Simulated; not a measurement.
## TePb (Fm-3m): optical mode 3 T1u, moving along [-110] against strain, fitted and tested on a withheld row

System: TePb (Fm-3m), 1 Te and 1 Pb in the cell. From the study “TePb (Fm-3m) under uniaxial strain along [110]”.

Method: DFT LDA, scalar-relativistic, plane waves, PAW; PAW set soft_1. Settings shared by all rows: cutoff 420 eV. With the field response the log warns that the k mesh is coarse for the force constants too, so the frequencies are to be taken as unconverged. These are harmonic frequencies at zero temperature: anharmonic shifts, linewidths and thermal expansion are left out. Spin-orbit coupling is left out, which can matter for the heavy elements here. The PAW files were made for PBE; the program adapts parts of them to the functional of the run, but their partial waves stay those of PBE, an approximation that was not tested in this session. Only the zone centre was solved, so an instability at another wavevector cannot show here.

Without the LO-TO term; optical modes are counted from below at rest and tracked from member to member by their patterns, and modes that stay within 0.3 cm⁻¹ of each other stand once; labels, where given, are those at rest; the edges not held and the atoms are relaxed in each cell.

Results; the value marked ? is withheld:

```
strain (%)  optical mode 3 T1u, moving along [-110] (cm⁻¹)
        -4                                           43.87
        -3                                               ?
        -2                                           46.24
        -1                                           46.97
         0                                           47.46
         1                                           47.68
         2                                           47.68
         3                                           47.47
         4                                           47.03
```

In doubt: the program warns that the response may not be converged on this k-mesh (in some of the runs), which bears on the force constants and all frequencies.

Q: Choose a law, fit it, and give the withheld optical mode 3 T1u, moving along [-110] (strain = -3 %).

**Law.** A mode that keeps its pattern shifts smoothly with strain, linearly at first; a cubic holds the slope and its change. In symbols, ω = c0 + c1 x + c2 x² + c3 x³, x in %, with optical mode 3 T1u, moving along [-110] in cm⁻¹.

**Fit.** Least squares on 8 rows gives c0 = 47.4572, c1 = 0.35166, c2 = -0.12523 and c3 = 0.0027352.

```
strain (%)  computed     fit  computed − fit
        -4     43.87  43.872          -0.002
        -2     46.24  46.231           0.009
        -1     46.97  46.978          -0.008
         0     47.46  47.457           0.003
         1     47.68  47.686          -0.006
         2     47.68  47.681          -0.001
         3     47.47  47.459           0.011
         4     47.03  47.035          -0.005
```

At zero strain the mode shifts by 0.352 cm⁻¹, or 0.741 %, for each percent of strain.

**Prediction.** At strain = -3 % the law predicts 45.201 cm⁻¹. The computed value is 45.22 cm⁻¹, 0.019 above the prediction (under 0.1 % of it). The row lies between fitted rows, so this is an interpolation. The miss is 2.9 times the rms residual of the fit, 0.007.

Measured cost of this study's runs, whether or not they are used above (LDA, TePb, 2 atoms, cutoff 420 eV), all on 4 threads of Arm Neoverse V1, shared host:

| run | k-mesh | runs | wall time |
| --- | --- | --- | --- |
| cell relaxation | 8×8×8 | 1 | 4.4 s |
| cell relaxation | 10×10×10 | 1 | 5.1 s |
| cell relaxation | 20×20×20 | 9 | 13 s to 1.8 min each |
| DFPT phonons | 20×20×20 | 9 | 4.3 to 5.7 min each |

[Logs are printed without paths, hosts, clocks, repeated set-up lines and the standing remarks that a program may print on its own settings, such as how far it seeks lower states.]

[Hosts, paths, dates, database ids (printed as entryN), source tags and the programs' standing remarks are cut or masked in the printed files.]
